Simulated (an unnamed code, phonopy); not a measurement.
# Ce (Fm-3m): thermal expansion from first principles, part 4 of 4

Wanted: α(T), C_P(T) and B(T) of Ce in the quasi-harmonic approximation.

unnamed code; DFT PBE, scalar-relativistic, plane waves, PAW.

So far, principal linear expansion coefficients at 298 K (× 1e-6/K): step 6 (the quasi-harmonic study, q-mesh 2×2×2) 7.37.

## (7) Phonons on strained cells, q-mesh 4×4×4 (continued)

Quasi-harmonic; a, b, c are the run's own cell vectors. Expansion, by row:

```
T (K)  a (Å)  b (Å)  c (Å)  alpha (deg)  beta (deg)  gamma (deg)  cell volume (Å³/cell)  alpha_a (1e-6/K)  alpha_b (1e-6/K)  alpha_c (1e-6/K)  alpha_V (1e-6/K)  C_P (J/mol-atom/K)  C_V (J/mol-atom/K)  S (J/mol-atom/K)  B_T (GPa)  B_S (GPa)  Grueneisen  extrapolation  fit error (1e-6/K)
    0  3.346  3.346  3.346           60          60           60                  26.49                 0                 0                 0                 0                   0                   0                 0      40.09      40.09           -              0                   0
   50  3.346  3.346  3.346           60          60           60                   26.5               8.4               8.4               8.4              25.2               15.79               15.77              9.74      39.96      40.02       1.019              0                0.01
  100  3.348  3.348  3.348           60          60           60                  26.54             12.69             12.69             12.69             38.07               22.51               22.42             23.31      39.64       39.8       1.076              0                0.01
  150  3.351  3.351  3.351           60          60           60                   26.6             14.14             14.14             14.14             42.43               24.48               24.31             32.87      39.27      39.55       1.098              0                0.01
  200  3.353  3.353  3.353           60          60           60                  26.66             14.98             14.98             14.98             44.95               25.47               25.21             40.05      38.88      39.27       1.113              0                0.01
  250  3.356  3.356  3.356           60          60           60                  26.72             15.64             15.64             15.64             46.91               26.17               25.83             45.82      38.48      38.99       1.125              0                0.01
298.1  3.358  3.358  3.358           60          60           60                  26.78             16.21             16.21             16.21             48.63               26.75               26.32             50.48      38.08      38.71       1.135              0                0.01
  300  3.358  3.358  3.358           60          60           60                  26.78             16.23             16.23             16.23             48.69               26.77               26.33             50.64      38.07       38.7       1.135              0                0.01
  350  3.361  3.361  3.361           60          60           60                  26.85             16.81             16.81             16.81             50.44               27.34                26.8             54.81      37.64      38.41       1.145              0                0.01
  400  3.364  3.364  3.364           60          60           60                  26.92             17.41             17.41             17.41             52.22               27.91               27.25              58.5      37.21      38.11       1.156              0                0.01
  450  3.367  3.367  3.367           60          60           60                  26.99             18.02             18.02             18.02             54.07                28.5               27.71             61.82      36.76      37.81       1.166              0                0.01
  500   3.37   3.37   3.37           60          60           60                  27.06             18.67             18.67             18.67             56.02               29.12               28.19             64.85      36.31      37.51       1.176              0                0.02
  550  3.373  3.373  3.373           60          60           60                  27.14             19.37             19.37             19.37             58.12               29.78               28.69             67.66      35.84       37.2       1.187              0                0.02
  600  3.377  3.377  3.377           60          60           60                  27.22             20.13             20.13             20.13             60.38                30.5               29.23             70.28      35.37       36.9       1.197              0                0.02
  650   3.38   3.38   3.38           60          60           60                   27.3             20.94             20.94             20.94             62.83               31.29               29.82             72.75      34.88       36.6       1.208              0                0.03
  700  3.384  3.384  3.384           60          60           60                  27.39             21.83             21.83             21.83              65.5               32.16               30.45             75.11      34.37       36.3        1.22              0                0.03
  750  3.387  3.387  3.387           60          60           60                  27.48              22.8              22.8              22.8             68.41               33.11               31.14             77.36      33.86      35.99       1.231              0                0.03
  800  3.391  3.391  3.391           60          60           60                  27.58             23.86             23.86             23.86             71.58               34.16               31.89             79.53      33.32      35.69       1.242              0                0.04
  850  3.395  3.395  3.395           60          60           60                  27.68             25.01             25.01             25.01             75.02                35.3               32.68             81.63      32.77      35.39       1.254              0                0.04
  900    3.4    3.4    3.4           60          60           60                  27.79             26.25             26.25             26.25             78.75               36.54               33.53             83.68       32.2      35.09       1.266              0                0.04
  950  3.404  3.404  3.404           60          60           60                   27.9             27.59             27.59             27.59             82.77               37.88               34.43             85.69      31.61      34.79       1.277              0                0.05
 1000  3.409  3.409  3.409           60          60           60                  28.02             29.03             29.03             29.03              87.1               39.33               35.36             87.67         31      34.48       1.289              0                0.05
 1050  3.414  3.414  3.414           60          60           60                  28.14             30.58             30.58             30.58             91.74               40.88               36.33             89.63      30.38      34.18         1.3              0                0.05
 1100   3.42   3.42   3.42           60          60           60                  28.28             32.23             32.23             32.23              96.7               42.54               37.33             91.57      29.73      33.87       1.311              0                0.05
 1150  3.425  3.425  3.425           60          60           60                  28.42             33.99             33.99             33.99               102                44.3               38.35              93.5      29.06      33.57       1.322              0                0.04
 1200  3.431  3.431  3.431           60          60           60                  28.57             35.86             35.86             35.86             107.6               46.16               39.38             95.42      28.37      33.26       1.333              0                0.04
```

Expansion coefficient against temperature; values in 1e-6/K:

```csv
temperature (K),volume,principal 1
0,0,0
50,25.2,8.4
100,38.1,12.7
150,42.4,14.1
200,45.0,15.0
250,46.9,15.6
298,48.6,16.2
300,48.7,16.2
350,50.4,16.8
400,52.2,17.4
450,54.1,18.0
500,56.0,18.7
550,58.1,19.4
600,60.4,20.1
650,62.8,20.9
700,65.5,21.8
750,68.4,22.8
800,71.6,23.9
850,75.0,25.0
900,78.8,26.2
950,82.8,27.6
1000,87.1,29.0
1050,91.7,30.6
1100,96.7,32.2
1150,102,34.0
1200,108,35.9
```

Changing the q-mesh (2×2×2 → 4×4×4) takes the volume expansion at 298 K from 22.1 to 48.6 × 10⁻⁶/K and B_T from 38.1 to 38.1 GPa.

## (8) Quasi-harmonic fit by phonopy

This step: DFT PBE, scalar-relativistic, plane waves, PAW (phonopy 4.10.0).

Numbers from this step:

```yaml
volume_expansion_coefficient_at_300_k: 48.74 1e-6/K
isothermal_bulk_modulus_at_300_k: 38.06 GPa
c_p_at_300_k: 26.88 J/mol-atom/K
grueneisen_parameter_at_300_k: 1.217
```

Table of energy (each curve on its own zero) by volume; values in meV/atom:

```csv
volume (Å³/atom),static,F at 0 K,F at 300 K,F at 1200 K
26.43,0,0.78,4.28,21.4
26.83,0.76,1.3,3.73,15.7
26.99,1.5,1.94,3.92,13.7
27.57,5.83,5.92,6.34,8.56
28.16,12.9,12.6,11.4,5.83
28.76,22.4,21.8,19.1,5.42
29.37,34.5,33.5,29.1,7.21
```

Phonopy-qha, vinet fit of F(V) at each temperature. Qha vinet, by row:

| T (K) | fitted volume (Å³/atom) | alpha_V (1e-6/K) | B_T (GPa) | C_P (J/mol-atom/K) | Grueneisen |
| --- | --- | --- | --- | --- | --- |
| 100 | 26.54 | 37.06 | 39.52 | 22.85 | 1.07 |
| 150 | 26.6 | 42.39 | 39.19 | 24.8 | 1.131 |
| 200 | 26.66 | 45.03 | 38.83 | 25.68 | 1.163 |
| 250 | 26.72 | 46.99 | 38.46 | 26.31 | 1.191 |
| 300 | 26.78 | 48.74 | 38.06 | 26.88 | 1.217 |
| 350 | 26.85 | 50.46 | 37.65 | 27.42 | 1.245 |
| 400 | 26.92 | 52.23 | 37.22 | 27.97 | 1.274 |
| 450 | 26.99 | 54.07 | 36.79 | 28.55 | 1.304 |
| 500 | 27.06 | 56.01 | 36.33 | 29.16 | 1.337 |
| 550 | 27.14 | 58.09 | 35.87 | 29.82 | 1.371 |
| 600 | 27.22 | 60.33 | 35.4 | 30.53 | 1.409 |
| 650 | 27.3 | 62.76 | 34.91 | 31.32 | 1.449 |
| 700 | 27.39 | 65.41 | 34.4 | 32.18 | 1.492 |
| 750 | 27.48 | 68.3 | 33.88 | 33.12 | 1.539 |
| 800 | 27.58 | 71.46 | 33.34 | 34.16 | 1.59 |
| 850 | 27.68 | 74.9 | 32.78 | 35.3 | 1.644 |
| 900 | 27.79 | 78.65 | 32.2 | 36.54 | 1.701 |
| 950 | 27.9 | 82.71 | 31.59 | 37.88 | 1.763 |
| 1000 | 28.02 | 87.11 | 30.96 | 39.33 | 1.827 |
| 1050 | 28.14 | 91.85 | 30.31 | 40.88 | 1.894 |
| 1100 | 28.28 | 96.94 | 29.64 | 42.55 | 1.963 |
| 1150 | 28.42 | 102.4 | 28.94 | 44.32 | 2.035 |

The volume expansion coefficient by temperature; values in 1e-6/K:

```
temperature (K)  phonopy-qha, Vinet  unnamed's own study
            100                37.1                38.1
            150                42.4                42.4
            200                45.0                45.0
            250                47.0                46.9
            300                48.7                48.7
            350                50.5                50.4
            400                52.2                52.2
            450                54.1                54.1
            500                56.0                56.0
            550                58.1                58.1
            600                60.3                60.4
            650                62.8                62.8
            700                65.4                65.5
            750                68.3                68.4
            800                71.5                71.6
            850                74.9                75.0
            900                78.7                78.8
            950                82.7                82.8
           1000                87.1                87.1
           1050                91.8                91.7
           1100                96.9                96.7
           1150                 102                 102
```

The fit gives a volume expansion of 48.7 × 10⁻⁶/K at 300 K, against 48.6 at 298 K from the study itself, whose static fit uses more cells.

## (9) Results

```
settings of these figures                        : PBE, 487.2 eV, k 16×16×16, q 4×4×4
volume expansion coefficient at 298 K            : 48.63 1e-6/K
C_P at 298 K                                     : 26.75 J/mol-atom/K
entropy at 298 K                                 : 50.48 J/mol-atom/K
isothermal bulk modulus at 298 K                 : 38.08 GPa
Grüneisen parameter at 298 K                     : 1.135
volume at 298 K                                  : 26.78 Å³/atom
principal linear expansion coefficients at 298 K : 16.21, 16.21, 16.21 1e-6/K
```

In words: Near room temperature Ce expands by 48.6 × 10⁻⁶/K in volume by PBE, with C_P = 26.7 J/(mol K) per mole of atoms and B_T = 38.1 GPa. Between 298.15 and 1200 K the bulk modulus falls by 25 % and the Grüneisen parameter grows; in this range the quasi-harmonic approximation, which lacks anharmonicity at fixed volume, tends to overshoot. C_P at room temperature is 107 % of the classical 3R an atom. In this metal the study includes the electrons' free energy, which adds a term that grows with temperature, so the heat capacities need not level off at 3R. The expansion still moved strongly between the settings tried, so its convergence is not shown. Changing the q-mesh moves the volume expansion at 298 K between 22.1 and 48.6 × 10⁻⁶/K, while the CPU time spans a factor of 11. The cell of these runs is 23 % smaller in volume than the database cell, so they may describe another state of the crystal than the one measured. The run has no spin polarisation although the cell holds an element with an open d or f shell; a magnetic state could change the volume and the force constants.

Cost of the run (unnamed code, DFPT phonons and thermal expansion, PBE, Ce, 1 atom, k-mesh 16×16×16, cutoff 487.2 eV, q-mesh 4×4×4): 32 min of wall time on 4 threads of Intel Xeon Platinum 8559C (Emerald Rapids), shared host.

[Logs are printed without paths, hosts, clocks, repeated set-up lines and the standing remarks that a program may print on its own settings, such as how far it seeks lower states.]

[Hosts, paths, dates, database ids (printed as entryN), source tags and the programs' standing remarks are cut or masked in the printed files.]

[A step with changed settings may run another functional than the one named; its input shows which.]

[Pressures of single members of a volume series are the stress at the run's cutoff; with an incomplete basis they can lie off −dE/dV of the same runs, and they are not shown converged.]
